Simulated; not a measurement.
# GeMo3 (Pm-3n) as a reference phase

A reference phase for chemical potentials: GeMo3 (Pm-3n).

Method: plane-wave PAW DFT, PBEsol; relaxation of a reference phase for chemical potentials; PAW set soft_1.

## 1. The structure

The structure is cubic, space group Pm-3n (No. 223). The conventional cell has a = 4.940 Å, b = 4.940 Å, c = 4.940 Å, α = 90.00°, β = 90.00°, γ = 90.00°. Ge has 12 Mo at 2.76 Å nearest. Nearest to Mo lie 2 Mo at 2.47 Å and 4 Ge at 2.76 Å. Farther neighbours are not listed.

## 2. Reference phase

Cell and atoms are relaxed together, until forces and stress fall under their thresholds.

pbesol/input.yaml

```yaml
crystal:
  lattice:
    - [4.9399646, 0.0, 0.0]
    - [0.0, 4.9399646, 0.0]
    - [0.0, 0.0, 4.9399646]
  atoms:
    - { symbol: Ge, position: [0.0, 0.0, 0.0] }
    - { symbol: Ge, position: [0.5, 0.5, 0.5] }
    - { symbol: Mo, position: [0.25, 0.0, 0.5] }
    - { symbol: Mo, position: [0.75, 0.0, 0.5] }
    - { symbol: Mo, position: [0.0, 0.5, 0.25] }
    - { symbol: Mo, position: [0.0, 0.5, 0.75] }
    - { symbol: Mo, position: [0.5, 0.75, 0.0] }
    - { symbol: Mo, position: [0.5, 0.25, 0.0] }
basis:
  ecutwfc: 420
  xc_grid: 2
hamiltonian:
  xc: pbesol
  pseudopotentials: { kind: paw, paw: { folder: soft_1 }, xc_functional: pbe }
kpoints:
  mp_grid: { grid: [8, 8, 8] }
scf:
  occupations: { method: fermi_dirac, width: 0.05 }
  max_iter: 150
output:
  forces: true
  stress: true
relax:
  f_tol: 0.01
  max_steps: 60
  cell: {}
checkpoint:
  write: "../pbesol.run"
  compress: false
  write_wavefunctions: false
  write_every: 100000
```

Started as:

```console
$ dft run input.yaml --threads 4 --pin off --max-ram 6594MiB --backend cpu --events-out ev --progress --plain --runs-dir out
```

Numbers of over 12 decimals in the logs are rounded to 6 here.

Output:

```text
[... repeated set-up lines and file paths are left out, and long positions are rounded to six places ...]
Engine: dft, aarch64-unknown-linux-gnu
Pseudopotentials: kind: paw
Pseudopotential: Ge, paw, valence charge 14, recommended cutoff 420 eV (normal), soft_1/Ge.paw
Pseudopotential: Mo, paw, valence charge 14, recommended cutoff 420 eV (normal), soft_1/Mo.paw
Functional definition: PBEsol
  exchange = pbesol_x
  correlation = pbesol_c
Crystal: 8 atoms, lattice volume = 120.551 Å³
Basis set: ecut = 420 eV, 2373 PW (Γ), exchange–correlation on 72×72×72 points (8 copies of the dense FFT grid, shifted against one another)
Bands: 68, of which v1, the nominal top of the filled ones, is band 56 counted from 1 (55 counted from 0)
Symmetry: 48 space group operations
Space group: Pm-3n (ITA 223), of the structure as read, at distance tolerance 4.9e-5 Å
k-points: 35 of 512
Non-local potential: Ge, projectors of the file, l = 0: 2, l = 1: 2, l = 2: 3, l = 3: 1
Non-local potential: Mo, projectors of the file, l = 0: 3, l = 1: 2, l = 2: 2, l = 3: 1
PAW form: soft (Blöchl's): semilocal exchange-correlation on the pseudo side does not see the compensation charge
PAW frozen core: Ge, regenerated for the run's functional, and the local potential with it (the file was generated under x = pbe(κ = 0.804, μ = 0.219515), c = pbe(β = 0.066725))
PAW frozen core: Mo, regenerated for the run's functional, and the local potential with it (the file was generated under x = pbe(κ = 0.804, μ = 0.219515), c = pbe(β = 0.066725))
PAW one-centre angular grid: Ge, 590 points (default); XC on 64 Gauss nodes
PAW one-centre angular grid: Mo, 590 points (default); XC on 64 Gauss nodes
Initial density: superposition of atomic densities (chi_scale 0.1, normalization cell, long waves kept (reshape's long-wave potential 0.00 eV rms))
Initial wavefunctions: pseudopotential atomic-orbital guess
Functional: x = pbesol(κ = 0.804, μ = 0.123457), c = pbesol(β = 0.046)
SCF iter   1: F=—  HF=-37898.138545 eV  |F-HF|=—  |Δ(HF+E_count)|=         —  Δρ=9.91e-2  dr2=1.36e1  ethr=3.10e-3  ⟨swp⟩=5.7  Hψ=7966  notcnv=0  defer=3
preconditioner: auto → Kerker (q_TF=auto, 2.695 Å⁻¹)  [metal: Δε(μ)=0.057 eV  Ē_g=12.771 eV  σ=0.050 eV  W_gap=0.28  n_scr=32 (ndim 8)  ℏωp=27.1 eV  f_vac=0.000  D(μ)=3.54/eV (n_scr^D=26)]
SCF iter   2: F=—  HF=-37894.759613 eV  |F-HF|=—  |Δ(HF+E_count)|=    3.38e0  Δρ=5.33e-2  dr2=3.66e0  ethr=3.10e-3  ⟨swp⟩=2.2  Hψ=4485  notcnv=0  defer=91
SCF iter   3: F=—  HF=-37893.616342 eV  |F-HF|=—  |Δ(HF+E_count)|=    1.14e0  Δρ=7.78e-3  dr2=2.76e-2  ethr=3.10e-3  ⟨swp⟩=3.1  Hψ=4505  notcnv=0  defer=91
SCF iter   4: F=—  HF=-37893.623120 eV  |F-HF|=—  |Δ(HF+E_count)|=   6.78e-3  Δρ=2.01e-3  dr2=3.49e-3  ethr=2.47e-5  ⟨swp⟩=2.5  Hψ=4571  notcnv=0  defer=79
SCF iter   5: F=—  HF=-37893.615705 eV  |F-HF|=—  |Δ(HF+E_count)|=   7.41e-3  Δρ=6.28e-4  dr2=3.28e-4  ethr=3.12e-6  ⟨swp⟩=2.0  Hψ=3423  notcnv=0  defer=79
SCF iter   6: F=—  HF=-37893.615692 eV  |F-HF|=—  |Δ(HF+E_count)|=   1.32e-5  Δρ=1.69e-4  dr2=3.05e-5  ethr=2.93e-7  ⟨swp⟩=2.0  Hψ=4118  notcnv=0  defer=79
SCF iter   7: F=—  HF=-37893.615654 eV  |F-HF|=—  |Δ(HF+E_count)|=   3.78e-5  Δρ=2.11e-5  dr2=5.47e-7  ethr=2.72e-8  ⟨swp⟩=3.0  Hψ=4515  notcnv=0  defer=79
SCF iter   8: F=-37893.615654 eV  HF=-37893.615654 eV  |F-HF|=4.19e-8  |Δ(HF+E_count)|=   8.62e-8  Δρ=3.77e-6  dr2=2.58e-8  ethr=8.93e-11  ⟨swp⟩=4.0  Hψ=7255  notcnv=0
SCF 1 converged in 8 iterations: F = -37893.615654 eV  dr2 = 2.58e-8
  greatest PAW one-centre occupation: 0.999 electrons in one spin orbital (limit 2), on the Mo atom at site 3 (counted from 0), in its partial waves of l = 0
relax step   1: F+E_penalty+E_count = -37893.61565417 eV  Δ(F+E_penalty+E_count) = +0.000e0 eV  max|allowed force component| = 1.359e-17 eV/Å  Δτ_max = 0.0000 Å  P = -4.739 GPa  Ω = 120.551 Å³  (8 SCF iters, dr2 threshold 1.00e-7 eV, accepted)
[... the SCF cycles and remarks between the steps are left out from here to the last step ...]
relax step   2: F+E_penalty+E_count = -37893.57356748 eV  Δ(F+E_penalty+E_count) = +4.209e-2 eV  max|allowed force component| = 2.621e-17 eV/Å  Δτ_max = 0.0000 Å  P = +7.754 GPa  Ω = 114.948 Å³  energy of the carried Pulay correction = +1.333e-3 eV  (6 SCF iters, dr2 threshold 8.00e-7 eV, rejected (line search))
relax step   3: F+E_penalty+E_count = -37893.65065161 eV  Δ(F+E_penalty+E_count) = -3.500e-2 eV  max|allowed force component| = 1.623e-17 eV/Å  Δτ_max = 0.0000 Å  P = -0.236 GPa  Ω = 118.363 Å³  energy of the carried Pulay correction = +5.133e-4 eV  (7 SCF iters, accepted)
relax step   4: F+E_penalty+E_count = -37893.65075803 eV  Δ(F+E_penalty+E_count) = -1.064e-4 eV  max|allowed force component| = 5.161e-17 eV/Å  Δτ_max = 0.0000 Å  P = +0.008 GPa  Ω = 118.251 Å³  energy of the carried Pulay correction = +5.399e-4 eV  (6 SCF iters, dr2 threshold 1.39e-7 eV, accepted)
Initial wavefunctions: pseudopotential atomic-orbital guess (no wavefunctions were taken with the density)
iter 1 solved again at ethr=1.92e-8 eV; its pass at ethr=3.10e-3 eV (dr2=2.15e-5 eV) is discarded
SCF iter   1: F=—  HF=-37893.650252 eV  |F-HF|=—  |Δ(HF+E_count)|=         —  Δρ=2.47e-5  dr2=1.22e-7  ethr=1.92e-8  ⟨swp⟩=3.1  Hψ=14300  notcnv=0
SCF iter   2: F=—  HF=-37893.650216 eV  |F-HF|=—  |Δ(HF+E_count)|=   3.56e-5  Δρ=1.40e-5  dr2=5.12e-8  ethr=1.09e-10  ⟨swp⟩=2.1  Hψ=3962  notcnv=0
SCF iter   3: F=—  HF=-37893.650216 eV  |F-HF|=—  |Δ(HF+E_count)|=   1.33e-8  Δρ=3.83e-6  dr2=4.05e-9  ethr=4.57e-11  ⟨swp⟩=3.0  Hψ=4710  notcnv=0
SCF iter   4: F=—  HF=-37893.650216 eV  |F-HF|=—  |Δ(HF+E_count)|=   1.40e-9  Δρ=6.93e-7  dr2=4.42e-10  ethr=3.61e-12  ⟨swp⟩=2.0  Hψ=3582  notcnv=0
iter 5 did not close the SCF: its close was put off for the readings that it lacked (scf_convergence_deferred on its scf_iter line)
SCF iter   5: F=-37893.650216 eV  HF=-37893.650216 eV  |F-HF|=2.91e-11  |Δ(HF+E_count)|=  2.18e-11  Δρ=1.25e-7  dr2=2.35e-11  ethr=1.00e-12  ⟨swp⟩=2.0  Hψ=3015  notcnv=0
SCF iter   6: F=-37893.650216 eV  HF=-37893.650216 eV  |F-HF|=1.46e-11  |Δ(HF+E_count)|=    0.00e0  Δρ=1.68e-8  dr2=2.43e-13  ethr=1.00e-12  ⟨swp⟩=2.6  Hψ=6908  notcnv=0
SCF 5 converged in 6 iterations: F = -37893.650216 eV  dr2 = 2.43e-13
relax step   5: F+E_penalty+E_count = -37893.65021593 eV  Δ(F+E_penalty+E_count) = +5.421e-4 eV  max|allowed force component| = 4.843e-17 eV/Å  Δτ_max = 0.0000 Å  P = +0.009 GPa  Ω = 118.251 Å³  stress off target by 8.67e-3 GPa  SCF on the basis re-selected at this cell (its energy is not comparable with the rows above)  (6 SCF iters)
basis re-selected at this cell: Δ(F+E_penalty+E_count) = +5.421e-4 eV, ΔP = +0.001 GPa vs the last step (what re-selecting the basis moved, of the pressure what is left beyond the Pulay correction that the steps carried, after the strain that the cell walked [...]
SCF converged after 6 iterations
Free energy (F): -37893.650216 eV
Harris-Foulkes:  -37893.650216 eV  (|F-HF|=1.46e-11)
Internal energy: -37893.614433 eV  (E = F + TS)
E sigma→0 (E₀):  -37893.632324 eV
Entropy (-TS):   -0.035783 eV (-4.473 meV/atom)
Fermi energy:    20.568300 eV
--- Per-component energies (eV) ---
  E_band       = -354.900027
  E_kinetic    = 2736.031815
  E_local      = -7871.754491  (includes V_loc(G=0)·N_el)
  E_nonlocal   = 1350.577784
  E_hartree    = 3222.763028
  E_xc         = -1198.854329
  E_vxc        = -1453.149629  (∫ρ·V_xc dr)
  E_paw        = -22879.358763  (= ΣΔE_a)
  E_vpaw       = -1562.131813  (= ΣTr[D̂ρ^β])
  E_aug_tail   = 0.000250  (compensation charges beyond the density's cutoff)
  E_ewald      = -13256.111402
  E_core_change = 3.091675  (= ΣΔE_core)
  E_smearing   = -0.035783  (= −TS)
  E_closure    = 0.000000  (closes the sum)
  Σ components = -37893.650216   (vs F -37893.650216, Δ=0.00e0)
--- Forces (eV/Å), atoms counted from 1 ---
  atom   1  Ge    -0.00000000     0.00000000     0.00000000
  atom   2  Ge    -0.00000000     0.00000000     0.00000000
  atom   3  Mo     0.00000000     0.00000000    -0.00000000
  atom   4  Mo    -0.00000000    -0.00000000     0.00000000
  atom   5  Mo     0.00000000    -0.00000000     0.00000000
  atom   6  Mo    -0.00000000     0.00000000    -0.00000000
  atom   7  Mo    -0.00000000    -0.00000000     0.00000000
  atom   8  Mo     0.00000000     0.00000000    -0.00000000
  max |Σ_I F_I| component: 1.62e-17 eV/Å
--- Stress (GPa, compression-positive) ---
        0.008670      -0.000000       0.000000
       -0.000000       0.008670      -0.000000
        0.000000      -0.000000       0.008670
  P = ⅓ Tr σ = 0.0087 GPa (0.087 kbar)
--- Relaxed structure (4 steps of the walk, 3 accepted, 1 SCFs on fresh bases) ---
  F+E_penalty+E_count = -37893.65021593 eV   max|allowed force component| = 4.843e-17 eV/Å   (the final SCF, on the basis selected at the relaxed cell)
  cell:  # Å, volume = 118.2506 Å³
    - [4.908337, 0.0, 0]
    - [0.0, 4.908337, 0.0]
    - [0.0, 0.0, 4.908337]
  atoms:
    - { symbol: Ge, position: [0, 0, 0] }
    - { symbol: Ge, position: [0.5, 0.5, 0.5] }
    - { symbol: Mo, position: [0.25, 0, 0.5] }
    - { symbol: Mo, position: [0.750000, 0, 0.5] }
    - { symbol: Mo, position: [0, 0.5, 0.25] }
    - { symbol: Mo, position: [0, 0.5, 0.750000] }
    - { symbol: Mo, position: [0.5, 0.750000, 0] }
    - { symbol: Mo, position: [0.5, 0.25, 0] }
```

Elapsed: 18 s, on 4 threads of Arm Neoverse V2, shared host; peak memory 0.64 GiB.

Step by step:

| step | energy less that of the first step (eV) | largest force component (eV/Å) | pressure (GPa) | volume (Å³) |
| --- | --- | --- | --- | --- |
| 1 | 0.0000 | 0.0000 | -4.74 | 120.55 |
| 2 | 0.0421 | 0.0000 | 7.75 | 114.95 |
| 3 | -0.0350 | 0.0000 | -0.24 | 118.36 |
| 4 | -0.0351 | 0.0000 | 0.01 | 118.25 |
| 5* | -0.0346 | 0.0000 | 0.01 | 118.25 |

Relaxation steps marked * repeat the geometry before them on a plane-wave basis chosen anew for their cell, so energy and pressure can jump there. Relaxation step 2 was tried and not accepted.

The run keeps the 48 symmetry operations that it works with, so distortions that break them were not tested.

| conventional cell, symmetrised | before | after | change |
| --- | --- | --- | --- |
| a (Å) | 4.940 | 4.908 | -0.6 % |
| b (Å) | 4.940 | 4.908 | -0.6 % |
| c (Å) | 4.940 | 4.908 | -0.6 % |
| volume (Å³/atom) | 15.07 | 14.78 | -1.9 % |

Final coordinates:

```xyz
8
Lattice="4.9083 0.0000 0.0000 0.0000 4.9083 0.0000 0.0000 0.0000 4.9083" Properties=species:S:1:pos:R:3 pbc="T T T"
Ge    0.0000    0.0000    0.0000
Ge    2.4542    2.4542    2.4542
Mo    1.2271    0.0000    2.4542
Mo    3.6813    0.0000    2.4542
Mo    0.0000    2.4542    1.2271
Mo    0.0000    2.4542    3.6813
Mo    2.4542    3.6813    0.0000
Mo    2.4542    1.2271    0.0000
```

Numbers from this step:

```
energy per atom on the program's zero : -4736.7040 eV
```

The relaxation ends with a pressure of 0.01 GPa.

## 3. Results

```yaml
formation_energy_from_ge_diamond_and_mo_bcc: -0.200 eV/atom
volume_per_atom_start_and_end: 15.07 and 14.78 Å³
cell_vectors_at_the_end_lengths: 4.908, 4.908, 4.908 Å
```

The cell shrank by 1.9 % in volume. The energy per atom is on the program's own zero and has a meaning only in differences between runs alike.

[Logs are printed without paths, hosts, clocks, repeated set-up lines and the standing remarks that a program may print on its own settings, such as how far it seeks lower states.]

[Elemental Th, Pa, Ac and Ra were run at their measured lattice, without relaxation.]

[Hosts, paths, dates, database ids (printed as entryN), source tags and the programs' standing remarks are cut or masked in the printed files.]
